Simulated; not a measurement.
# BP (F-43m): H_i (antibonding, by P), q = +1

Wanted: the geometry of H_i (antibonding, by P) at charge +1 in BP (F-43m), and the states that it brings. We take a cell of 54 host atoms with 1 H put in.

Calculated with an electronic-structure code; plane-wave PAW DFT, r2SCAN and PBEsol; relaxation and single points of a defect supercell at fixed charge in a uniform background.

## 1. The starting structure

The cell holds 55 atoms: 27 B, 27 P and 1 H. Cell: a = 9.623 Å, b = 9.623 Å, c = 9.623 Å, α = 60.0°, β = 60.0°, γ = 60.0°. It derives from BP (space group F-43m). Nearest the centre at fractional (0.189, 0.523, 0.523): H55 at 0.00 Å, P10 at 1.43 Å, B17 at 2.01 Å, B29 at 2.01 Å, B33 at 2.01 Å, P46 at 2.20 Å, P8 at 2.20 Å, P4 at 2.20 Å. The cell carries charge +1.

Known beforehand: the electronic dielectric constant, 9.31, and the static one, 9.42, computed on the host (DFPT, PBEsol, on the r2SCAN cell), and a cell off the functional's own equilibrium shifts the ionic part.

The cell's shortest repeat is 9.6 Å.

## 2. Geometry, r2SCAN

Random displacements of about 0.05 Å break the site symmetry at the start, so that the relaxation can reach a distorted minimum if there is one. Forces are taken on a 2×2×2 shifted mesh. The cell holds 1 electron fewer than the neutral one, with a uniform background that keeps it neutral on the whole.

Input file qp1.relax/input.yaml:

```yaml
crystal:
  lattice:
    - [0.0, 6.80455623, 6.80455623]
    - [6.80455623, 0.0, 6.80455623]
    - [6.80455623, 6.80455623, 0.0]
  atoms:
    - { symbol: B, position: [0.0, 0.0, 0.0] }
    - { symbol: P, position: [0.25, 0.25, 0.25] }
    - { symbol: B, position: [0.0, 0.0, 0.33333333] }
    - { symbol: P, position: [0.25, 0.25, 0.58333333] }
    - { symbol: B, position: [0.0, 0.0, 0.66666667] }
    - { symbol: P, position: [0.25, 0.25, 0.91666667] }
    - { symbol: B, position: [0.0, 0.33333333, 0.0] }
    - { symbol: P, position: [0.25, 0.58333333, 0.25] }
    - { symbol: B, position: [0.0, 0.33333333, 0.33333333] }
    - { symbol: P, position: [0.25, 0.58333333, 0.58333333] }
    - { symbol: B, position: [0.0, 0.33333333, 0.66666667] }
    - { symbol: P, position: [0.25, 0.58333333, 0.91666667] }
    - { symbol: B, position: [0.0, 0.66666667, 0.0] }
    - { symbol: P, position: [0.25, 0.91666667, 0.25] }
    - { symbol: B, position: [0.0, 0.66666667, 0.33333333] }
    - { symbol: P, position: [0.25, 0.91666667, 0.58333333] }
    - { symbol: B, position: [0.0, 0.66666667, 0.66666667] }
    - { symbol: P, position: [0.25, 0.91666667, 0.91666667] }
    - { symbol: B, position: [0.33333333, 0.0, 0.0] }
    - { symbol: P, position: [0.58333333, 0.25, 0.25] }
    - { symbol: B, position: [0.33333333, 0.0, 0.33333333] }
    - { symbol: P, position: [0.58333333, 0.25, 0.58333333] }
    - { symbol: B, position: [0.33333333, 0.0, 0.66666667] }
    - { symbol: P, position: [0.58333333, 0.25, 0.91666667] }
    - { symbol: B, position: [0.33333333, 0.33333333, 0.0] }
    - { symbol: P, position: [0.58333333, 0.58333333, 0.25] }
    - { symbol: B, position: [0.33333333, 0.33333333, 0.33333333] }
    - { symbol: P, position: [0.58333333, 0.58333333, 0.58333333] }
    - { symbol: B, position: [0.33333333, 0.33333333, 0.66666667] }
    - { symbol: P, position: [0.58333333, 0.58333333, 0.91666667] }
    - { symbol: B, position: [0.33333333, 0.66666667, 0.0] }
    - { symbol: P, position: [0.58333333, 0.91666667, 0.25] }
    - { symbol: B, position: [0.33333333, 0.66666667, 0.33333333] }
    - { symbol: P, position: [0.58333333, 0.91666667, 0.58333333] }
    - { symbol: B, position: [0.33333333, 0.66666667, 0.66666667] }
    - { symbol: P, position: [0.58333333, 0.91666667, 0.91666667] }
    - { symbol: B, position: [0.66666667, 0.0, 0.0] }
    - { symbol: P, position: [0.91666667, 0.25, 0.25] }
    - { symbol: B, position: [0.66666667, 0.0, 0.33333333] }
    - { symbol: P, position: [0.91666667, 0.25, 0.58333333] }
    - { symbol: B, position: [0.66666667, 0.0, 0.66666667] }
    - { symbol: P, position: [0.91666667, 0.25, 0.91666667] }
    - { symbol: B, position: [0.66666667, 0.33333333, 0.0] }
    - { symbol: P, position: [0.91666667, 0.58333333, 0.25] }
    - { symbol: B, position: [0.66666667, 0.33333333, 0.33333333] }
    - { symbol: P, position: [0.91666667, 0.58333333, 0.58333333] }
    - { symbol: B, position: [0.66666667, 0.33333333, 0.66666667] }
    - { symbol: P, position: [0.91666667, 0.58333333, 0.91666667] }
    - { symbol: B, position: [0.66666667, 0.66666667, 0.0] }
    - { symbol: P, position: [0.91666667, 0.91666667, 0.25] }
    - { symbol: B, position: [0.66666667, 0.66666667, 0.33333333] }
    - { symbol: P, position: [0.91666667, 0.91666667, 0.58333333] }
    - { symbol: B, position: [0.66666667, 0.66666667, 0.66666667] }
    - { symbol: P, position: [0.91666667, 0.91666667, 0.91666667] }
    - { symbol: H, position: [0.189277, 0.522611, 0.522611] }
  host:
    repeats: [3, 3, 3]
    atoms:
      - { symbol: B, position: [0.0, 0.0, 0.0] }
      - { symbol: P, position: [0.75, 0.75, 0.75] }
total_charge: 1
basis:
  ecutwfc: 500
  xc_grid: 2
hamiltonian:
  xc: r2scan
  pseudopotentials: { kind: paw, paw: { folder: soft_1 } }
kpoints:
  mp_grid: { grid: [2, 2, 2], shift: [0.5, 0.5, 0.5] }
scf:
  occupations: { method: fixed }
  max_iter: 60
output:
  forces: true
  charged_corrections:
    epsilon: 9.31
    static_epsilon: 9.42
    defect_position: [0.189277, 0.522611, 0.522611]
relax:
  f_tol: 0.02
  max_steps: 80
  random_displacement: { amplitude: 0.05, seed: 8338 }
checkpoint:
  write: "../qp1.relax.run"
  compress: false
  write_wavefunctions: true
  write_every: 100000
```

The run is started by

```console
$ dft run input.yaml --threads 4 --pin off --max-ram 7536MiB --backend cpu --events-out ev --progress --plain --runs-dir out
```

Numbers of over 12 decimals in the logs are rounded to 6 here.

Output:

```text
[... repeated set-up lines and file paths are left out, and long positions are rounded to six places ...]
Engine: dft, aarch64-unknown-linux-gnu
Pseudopotentials: kind: paw
Pseudopotential: B, paw, valence charge 3, recommended cutoff 500 eV (meta_gga), soft_1/B.paw
Pseudopotential: P, paw, valence charge 5, recommended cutoff 500 eV (meta_gga), soft_1/P.paw
Pseudopotential: H, paw, valence charge 1, recommended cutoff 500 eV (meta_gga), soft_1/H.paw
Functional definition: r2SCAN
  parameter k0 = 0.174
  parameter k1 = 0.065
  parameter a1 = 4.9479
  exchange = r2scan_x(k0 = k0, k1 = k1, a1 = a1)
  correlation = r2scan_c
Crystal: 55 atoms, lattice volume = 630.129 Å³
Basis set: ecut = 500 eV, 16049 PW (Γ), exchange–correlation on 144×144×144 points (8 copies of the dense FFT grid, shifted against one another)
Bands: 163, of which v1, the nominal top of the filled ones, is band 108 counted from 1 (107 counted from 0)
Symmetry: 1 space group operations
k-points: 4 of 8 (time reversal used)
Non-local potential: B, projectors of the file, l = 0: 2, l = 1: 2, l = 2: 1
Non-local potential: P, projectors of the file, l = 0: 2, l = 1: 2, l = 2: 1
Non-local potential: H, projectors of the file, l = 0: 2, l = 1: 1
PAW form: soft (Blöchl's): semilocal exchange-correlation on the pseudo side does not see the compensation charge
PAW frozen core: B, regenerated for the run's functional (the file was generated under x = pbe(κ = 0.804, μ = 0.219515), c = pbe(β = 0.066725))
PAW frozen core: P, regenerated for the run's functional (the file was generated under x = pbe(κ = 0.804, μ = 0.219515), c = pbe(β = 0.066725))
PAW one-centre angular grid: B, 302 points (default); XC on 223 of its mesh's 2233 points in the sphere
PAW one-centre angular grid: P, 302 points (default); XC on 160 Gauss nodes
PAW one-centre angular grid: H, 302 points (default); XC on 160 Gauss nodes
Initial density: superposition of atomic densities (chi_scale 0.1, normalization cell, long waves kept (reshape's long-wave potential 0.01 eV rms))
Initial wavefunctions: pseudopotential atomic-orbital guess
Functional: x = r2scan, c = r2scan; τ floored in thin density (d = 2e-4 eV/Å³)
SCF iter   1: F=—  HF=-24781.944558 eV  |F-HF|=—  |Δ(HF+E_count)|=         —  Δρ=8.66e-2  dr2=5.13e1  dr2_τ=5.69e0  ethr=3.10e-3  ⟨swp⟩=5.0  Hψ=2322  notcnv=0  defer=208
preconditioner: auto → Resta (q_TF=auto, 2.282 Å⁻¹)  ε∞=4.5  [insulator: Δε(μ)=0.313 eV  Ē_g=11.698 eV  n_scr=136 (ndim 8)  ℏωp=21.7 eV  f_vac=0.000  ε∞_Penn≈4.5]
SCF iter   2: F=—  HF=-24772.326048 eV  |F-HF|=—  |Δ(HF+E_count)|=    9.62e0  Δρ=4.29e-2  dr2=1.11e1  dr2_τ=2.49e-1  ethr=3.10e-3  ⟨swp⟩=3.0  Hψ=1150  notcnv=0  defer=211
SCF iter   3: F=—  HF=-24771.361881 eV  |F-HF|=—  |Δ(HF+E_count)|=   9.64e-1  Δρ=1.08e-2  dr2=1.21e0  dr2_τ=2.99e-2  ethr=3.10e-3  ⟨swp⟩=3.0  Hψ=875  notcnv=0  defer=209
SCF iter   4: F=—  HF=-24771.344912 eV  |F-HF|=—  |Δ(HF+E_count)|=   1.70e-2  Δρ=4.00e-3  dr2=2.55e-1  dr2_τ=7.48e-3  ethr=5.62e-4  ⟨swp⟩=3.0  Hψ=707  notcnv=0  defer=212
SCF iter   5: F=—  HF=-24771.318865 eV  |F-HF|=—  |Δ(HF+E_count)|=   2.60e-2  Δρ=1.88e-3  dr2=4.07e-2  dr2_τ=6.83e-4  ethr=1.18e-4  ⟨swp⟩=2.8  Hψ=697  notcnv=0  defer=212
SCF iter   6: F=—  HF=-24771.314489 eV  |F-HF|=—  |Δ(HF+E_count)|=   4.38e-3  Δρ=4.41e-4  dr2=1.99e-3  dr2_τ=5.32e-5  ethr=1.88e-5  ⟨swp⟩=3.8  Hψ=796  notcnv=0  defer=212
SCF iter   7: F=—  HF=-24771.314171 eV  |F-HF|=—  |Δ(HF+E_count)|=   3.18e-4  Δρ=9.09e-5  dr2=8.70e-5  dr2_τ=5.19e-6  ethr=9.21e-7  ⟨swp⟩=2.5  Hψ=930  notcnv=0  defer=212
SCF iter   8: F=—  HF=-24771.314166 eV  |F-HF|=—  |Δ(HF+E_count)|=   5.04e-6  Δρ=3.66e-5  dr2=1.38e-5  dr2_τ=4.59e-7  ethr=4.63e-9  ⟨swp⟩=6.0  Hψ=2167  notcnv=0
SCF iter   9: F=-24771.314165 eV  HF=-24771.314165 eV  |F-HF|=2.83e-7  |Δ(HF+E_count)|=   1.10e-6  Δρ=8.72e-6  dr2=6.33e-7  dr2_τ=2.02e-8  ethr=4.63e-9  ⟨swp⟩=4.2  Hψ=1781  notcnv=0
SCF 1 converged in 9 iterations: F = -24771.314165 eV  dr2 = 6.33e-7
  greatest PAW one-centre occupation: 0.765 electrons in one spin orbital (limit 2), on the P atom at site 45 (counted from 0), in its partial waves of l = 0
relax step   1: F+E_penalty+E_count = -24771.31416454 eV  Δ(F+E_penalty+E_count) = +0.000e0 eV  max|allowed force component| = 1.739e0 eV/Å  Δτ_max = 0.0000 Å  (9 SCF iters, dr2 threshold 1.00e-5 eV, accepted)
[... the SCF cycles and remarks between the steps are left out from here to the last step ...]
relax step   2: F+E_penalty+E_count = -24772.39327861 eV  Δ(F+E_penalty+E_count) = -1.079e0 eV  max|allowed force component| = 9.330e-1 eV/Å  Δτ_max = 0.0690 Å  (7 SCF iters, dr2 threshold 1.00e-4 eV, accepted)
relax step   3: F+E_penalty+E_count = -24772.77611552 eV  Δ(F+E_penalty+E_count) = -3.828e-1 eV  max|allowed force component| = 6.618e-1 eV/Å  Δτ_max = 0.2000 Å  (5 SCF iters, dr2 threshold 5.44e-5 eV, accepted)
relax step   4: F+E_penalty+E_count = -24772.98555590 eV  Δ(F+E_penalty+E_count) = -2.094e-1 eV  max|allowed force component| = 1.044e0 eV/Å  Δτ_max = 0.1950 Å  (5 SCF iters, dr2 threshold 1.00e-4 eV, accepted)
relax step   5: F+E_penalty+E_count = -24773.23968295 eV  Δ(F+E_penalty+E_count) = -2.541e-1 eV  max|allowed force component| = 1.310e0 eV/Å  Δτ_max = 0.1950 Å  (4 SCF iters, dr2 threshold 1.00e-4 eV, accepted)
relax step   6: F+E_penalty+E_count = -24773.54520628 eV  Δ(F+E_penalty+E_count) = -3.055e-1 eV  max|allowed force component| = 1.304e0 eV/Å  Δτ_max = 0.1951 Å  (4 SCF iters, dr2 threshold 1.00e-4 eV, accepted)
relax step   7: F+E_penalty+E_count = -24773.75787855 eV  Δ(F+E_penalty+E_count) = -2.127e-1 eV  max|allowed force component| = 1.313e0 eV/Å  Δτ_max = 0.1951 Å  (4 SCF iters, dr2 threshold 1.00e-4 eV, accepted)
relax step   8: F+E_penalty+E_count = -24773.83040562 eV  Δ(F+E_penalty+E_count) = -7.253e-2 eV  max|allowed force component| = 4.199e-1 eV/Å  Δτ_max = 0.0898 Å  (4 SCF iters, dr2 threshold 1.00e-4 eV, accepted)
relax step   9: F+E_penalty+E_count = -24773.86236855 eV  Δ(F+E_penalty+E_count) = -3.196e-2 eV  max|allowed force component| = 7.812e-1 eV/Å  Δτ_max = 0.1721 Å  (5 SCF iters, dr2 threshold 1.80e-5 eV, accepted)
relax step  10: F+E_penalty+E_count = -24773.92978314 eV  Δ(F+E_penalty+E_count) = -6.741e-2 eV  max|allowed force component| = 3.622e-1 eV/Å  Δτ_max = 0.0678 Å  (4 SCF iters, dr2 threshold 6.24e-5 eV, accepted)
relax step  11: F+E_penalty+E_count = -24773.96674127 eV  Δ(F+E_penalty+E_count) = -3.696e-2 eV  max|allowed force component| = 2.338e-1 eV/Å  Δτ_max = 0.1657 Å  (4 SCF iters, dr2 threshold 2.82e-5 eV, accepted)
relax step  12: F+E_penalty+E_count = -24773.97146696 eV  Δ(F+E_penalty+E_count) = -4.726e-3 eV  max|allowed force component| = 4.086e-2 eV/Å  Δτ_max = 0.0831 Å  (4 SCF iters, dr2 threshold 1.18e-5 eV, accepted)
SCF iter   1: F=—  HF=-24773.971799 eV  |F-HF|=—  |Δ(HF+E_count)|=         —  Δρ=7.10e-4  dr2=1.61e-3  dr2_τ=3.10e-4  ethr=7.68e-6  ⟨swp⟩=6.0  Hψ=1355  notcnv=0  defer=212
SCF iter   2: F=—  HF=-24773.972087 eV  |F-HF|=—  |Δ(HF+E_count)|=   2.88e-4  Δρ=3.97e-4  dr2=4.80e-4  dr2_τ=1.21e-5  ethr=7.45e-7  ⟨swp⟩=2.0  Hψ=928  notcnv=0  defer=212
SCF iter   3: F=—  HF=-24773.972137 eV  |F-HF|=—  |Δ(HF+E_count)|=   5.08e-5  Δρ=2.65e-5  dr2=3.18e-6  dr2_τ=1.96e-7  ethr=2.22e-7  ⟨swp⟩=2.0  Hψ=737  notcnv=0  defer=212
SCF iter   4: F=—  HF=-24773.971931 eV  |F-HF|=—  |Δ(HF+E_count)|=   2.07e-4  Δρ=8.82e-6  dr2=4.55e-7  dr2_τ=1.67e-8  ethr=1.47e-9  ⟨swp⟩=2.5  Hψ=996  notcnv=0  defer=208
SCF iter   5: F=-24773.971931 eV  HF=-24773.971931 eV  |F-HF|=3.13e-8  |Δ(HF+E_count)|=   1.70e-7  Δρ=2.01e-6  dr2=4.62e-8  dr2_τ=2.65e-9  ethr=4.63e-11  ⟨swp⟩=5.0  Hψ=2284  notcnv=0
SCF 13 converged in 5 iterations: F = -24773.971931 eV  dr2 = 4.62e-8
relax step  13: F+E_penalty+E_count = -24773.97193081 eV  Δ(F+E_penalty+E_count) = -4.639e-4 eV  max|allowed force component| = 1.443e-2 eV/Å  Δτ_max = 0.0311 Å  (5 SCF iters, accepted)
NSCF: frozen V_eff on 4 k-points
the band table was solved once a step of the walk had ended and its energy, with any forces and stress, was formed, with the checks that follow a solve (3960 applications of the Hamiltonian). They found nothing against the state; [...]
iter 1 solved again at ethr=2.14e-11 eV; its pass at ethr=3.10e-3 eV (dr2=4.62e-8 eV) is discarded
SCF iter   1: F=—  HF=-24773.971931 eV  |F-HF|=—  |Δ(HF+E_count)|=         —  Δρ=2.00e-6  dr2=4.62e-8  dr2_τ=2.65e-9  ethr=2.14e-11  ⟨swp⟩=1.0  Hψ=1820  notcnv=0
SCF iter   2: F=-24773.971931 eV  HF=-24773.971931 eV  |F-HF|=3.61e-9  |Δ(HF+E_count)|=   7.06e-9  Δρ=8.87e-7  dr2=6.36e-9  dr2_τ=1.22e-10  ethr=2.14e-11  ⟨swp⟩=4.0  Hψ=1743  notcnv=0
SCF 14 converged in 2 iterations: F = -24773.971931 eV  dr2 = 6.36e-9
NSCF: frozen V_eff on 4 k-points
the band table was solved once a step of the walk had ended and its energy, with any forces and stress, was formed, with the checks that follow a solve (2507 applications of the Hamiltonian). They found nothing against the state; [...]
SCF converged after 2 iterations
Free energy (F): -24773.971931 eV
Harris-Foulkes:  -24773.971931 eV  (|F-HF|=3.61e-9)
Internal energy: -24773.971931 eV  (E = F + TS)
E sigma→0 (E₀):  -24773.971931 eV
Fermi energy:    8.982961 eV
--- Per-component energies (eV) ---
  E_band       = 507.680196
  E_kinetic    = 3264.112319
  E_local      = -1648.161940  (includes V_loc(G=0)·N_el)
  E_nonlocal   = 1048.103561
  E_hartree    = 465.825689
  E_xc         = -2742.139752
  E_vxc        = -2944.918315  (∫ρ·V_xc dr)
  E_paw        = -17432.175699  (= ΣΔE_a)
  E_vpaw       = -276.678257  (= ΣTr[D̂ρ^β])
  E_aug_tail   = -0.000075  (compensation charges beyond the density's cutoff)
  E_vtau       = 133.571455  (kinetic-family band-sum trace: ∫τ·v_τ [+ j·A + Jᵃ·Aᵃ] dr)
  E_ewald      = -7726.585353
  E_core_change = -2.950681  (= ΣΔE_core)
  E_smearing   = -0.000000  (= −TS)
  E_closure    = -0.000000  (closes the sum)
  E_deformation_potential = 16.295632  (in the stress; not in F)
  Σ components = -24773.971931   (vs F -24773.971931, Δ=0.00e0)
--- Forces (eV/Å), atoms counted from 1 ---
  atom   1  B     -0.00038542     0.00114504     0.00010200
  atom   2  P     -0.00053208     0.00032037    -0.00015552
  [... 1 atom left out ...]
  atom   4  P     -0.00274228    -0.00102524     0.00331984
  [... 3 atoms left out ...]
  atom   8  P      0.00252040    -0.00052350    -0.00089994
  [... 1 atom left out ...]
  atom  10  P      0.00411813     0.00537292     0.00908677
  atom  11  B      0.00040684    -0.00074198     0.00039699
  [... 3 atoms left out ...]
  atom  15  B     -0.00292206     0.00036123     0.00150979
  [... 1 atom left out ...]
  atom  17  B      0.00211562    -0.01335705    -0.01421978
  [... 11 atoms left out ...]
  atom  29  B     -0.00427902     0.00207659    -0.00275338
  [... 3 atoms left out ...]
  atom  33  B     -0.00020658    -0.00122654     0.00145106
  [... 12 atoms left out ...]
  atom  46  P     -0.00635461     0.00351493     0.00150754
  [... 8 atoms left out ...]
  atom  55  H      0.00341315    -0.01002073    -0.01265174
  max |Σ_I F_I| component: 7.29e-3 eV/Å
--- Charged-cell corrections in eV (Makov–Payne, q = +1.000 e, ε = 9.420) ---
  F (periodic)     = -24773.971931  (uncorrected; the corrections below are reported, never added to it)
  E_corr1          = +0.257494  (monopole, q²α_M/2εL)
  F Makov-Payne    = -24773.714437  (F + E_corr1; no measured alignment; for a localised charge, not one spread in a band: unchecked)
  no potential alignment in this run, which stands beside a crystal: run the host's input off dft write-host-input, and read the two finished runs by dft place-levels (neither reads a slab, a wire or a sheet, whose cell leaves a vacuum)
--- Band table (eV) ---
  k-point 0: bands = ["-7.0181", "-6.0083", "-5.5222", "-5.3015", [... 155 left out ...] "15.6043", "15.7147", "15.7247", "16.6276"]
  k-point 1: bands = ["-6.7263", "-6.2878", "-5.9534", "-5.6269", [... 155 left out ...] "15.6541", "15.7142", "15.8330", "15.8478"]
  [... further k-points left out ...]
--- Relaxed structure (13 steps of the walk, 13 accepted, 0 SCFs on fresh bases) ---
  F+E_penalty+E_count = -24773.97193081 eV   max|allowed force component| = 1.443e-2 eV/Å
  atoms:
    - { symbol: B, position: [0.002248, -0.000856, -0.002080] }
    - { symbol: P, position: [0.253045, 0.248970, 0.247711] }
    [... 1 atom left out ...]
    - { symbol: P, position: [0.252123, 0.250579, 0.580197] }
    [... 3 atoms left out ...]
    - { symbol: P, position: [0.252444, 0.581409, 0.249166] }
    [... 1 atom left out ...]
    - { symbol: P, position: [0.289793, 0.570045, 0.568886] }
    - { symbol: B, position: [0.001407, 0.333215, 0.665451] }
    [... 3 atoms left out ...]
    - { symbol: B, position: [0.001557, 0.666669, 0.331919] }
    [... 1 atom left out ...]
    - { symbol: B, position: [-0.032430, 0.677487, 0.675980] }
    [... 11 atoms left out ...]
    - { symbol: B, position: [0.342574, 0.326256, 0.664543] }
    [... 3 atoms left out ...]
    - { symbol: B, position: [0.343635, 0.665449, 0.324533] }
    [... 12 atoms left out ...]
    - { symbol: P, position: [0.907793, 0.583069, 0.581821] }
    [... 8 atoms left out ...]
    - { symbol: H, position: [0.114595, 0.600736, 0.589072] }
```

It took 3.6 min on 4 threads of Arm Neoverse V2, shared host; peak memory 3 GiB; 14 min of CPU time.

Step by step:

```csv
step,energy less that of the first step (eV),largest force component (eV/Å)
1,0.0000,1.7391
2,-1.0791,0.9330
3,-1.4620,0.6618
4,-1.6714,1.0444
5,-1.9255,1.3099
6,-2.2310,1.3040
7,-2.4437,1.3130
8,-2.5162,0.4199
9,-2.5482,0.7812
10,-2.6156,0.3622
11,-2.6526,0.2338
12,-2.6573,0.0409
13,-2.6578,0.0144
```

The atoms that moved most (Å, from the sites as typed, ahead of the random displacement, the mean shift of all atoms taken out):

```csv
atom,dx,dy,dz,length
H55,0.988,-0.057,0.012,0.990
P10,-0.184,0.172,0.169,0.303
B17,0.141,-0.158,-0.158,0.265
P46,-0.008,-0.071,-0.073,0.103
B33,-0.064,0.009,0.051,0.082
B29,-0.058,0.048,0.004,0.075
P26,-0.053,0.016,0.030,0.063
B53,0.012,-0.041,-0.042,0.060
```

The largest force component ends at 0.0144 eV/Å, within the tolerance of 0.02 eV/Å. The energy fell by 2.66 eV, counted from the randomly displaced start.

Neighbours of H55 at the end:

```csv
atom,distance (Å)
B17,1.279
P10,1.483
P46,2.117
B33,2.430
B29,2.489
P52,2.672
P48,2.727
B15,2.853
B11,2.910
```

Among the atoms that came to bonding distance: B17–H55 1.28 Å (from 2.01).

[end of part 1 of 2]

[Logs are printed without paths, hosts, clocks, repeated set-up lines and the standing remarks that a program may print on its own settings, such as how far it seeks lower states.]

[Hosts, paths, dates, database ids (printed as entryN), source tags and the programs' standing remarks are cut or masked in the printed files.]

[A defect's name tells the site on which it was built; relaxed atoms can leave that site.]

[For some hosts the program warned that the k-mesh of the response run may be too coarse for force constants and the static dielectric constant; such warnings are not shown here.]
